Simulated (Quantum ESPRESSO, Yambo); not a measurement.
An input for Yambo 5.3.0 (SnS2 (P-3m1)):

```
optics
bss
bse
em1s
dipoles
rim_cut
RandQpts= 1000000
RandGvec= 1 RL
Chimod= "HARTREE"
BSKmod= "SEX"
BSEmod= "resonant"
BSSmod= "d"
BSENGexx= 20 Ry
BSENGBlk= 4 Ry
% BSEQptR
 1 | 1 |
%
% BSEBands
 31 | 36 |
%
% BEnRange
 0 | 5 | eV
%
% BDmRange
 0.1 | 0.1 | eV
%
BEnSteps= 101
% BLongDir
 1 | 0 | 0 |
%
% BndsRnXs
 9 | 64 |
%
NGsBlkXs= 4 Ry
% LongDrXs
 1 | 1 | 1 |
%
% KfnQP_E
 0.911 | 1.0 | 1.0 |
%
WRbsWF
FFTGvecs= 38 Ry
```

```sh
OMP_NUM_THREADS=2 mpirun -n 4 yambo -F bse7.in -J bse7 -C bse7 > bse7.log
```

The stored states that it reads are on a 9×9×6 mesh. It takes space group P-3m1 (No. 164, trigonal). Conventional cell: a = 3.646 Å, b = 3.646 Å, c = 5.893 Å, α = 90.00°, β = 90.00°, γ = 120.00°. Sn has 6 S at 2.58 Å nearest. S has 3 Sn at 2.58 Å nearest. Farther neighbours and most contacts between anions are not listed.

Question: How long will it take on 4 MPI ranks of Arm Neoverse V2, shared host, and how much memory?

It took 8.2 min; on shared hardware allow 4.1 min to 16 min. Peak host memory was 3.1 GiB.

The kernel grows as the square of the matrix size, and full diagonalisation as its cube.

[Paths, hosts, dates, memory and timing lines, banners, echoed tables and standing remarks are left out of the program output.]

[Logs are printed without paths, hosts, clocks, repeated set-up lines and the standing remarks that a program may print on its own settings, such as how far it seeks lower states.]

[Runs of the session that timed out or met a known fault of the program may be left out.]

[Hosts, paths, dates, database ids (printed as entryN), source tags and the programs' standing remarks are cut or masked in the printed files.]

[This study's Quantum ESPRESSO runs used version 7.5.]
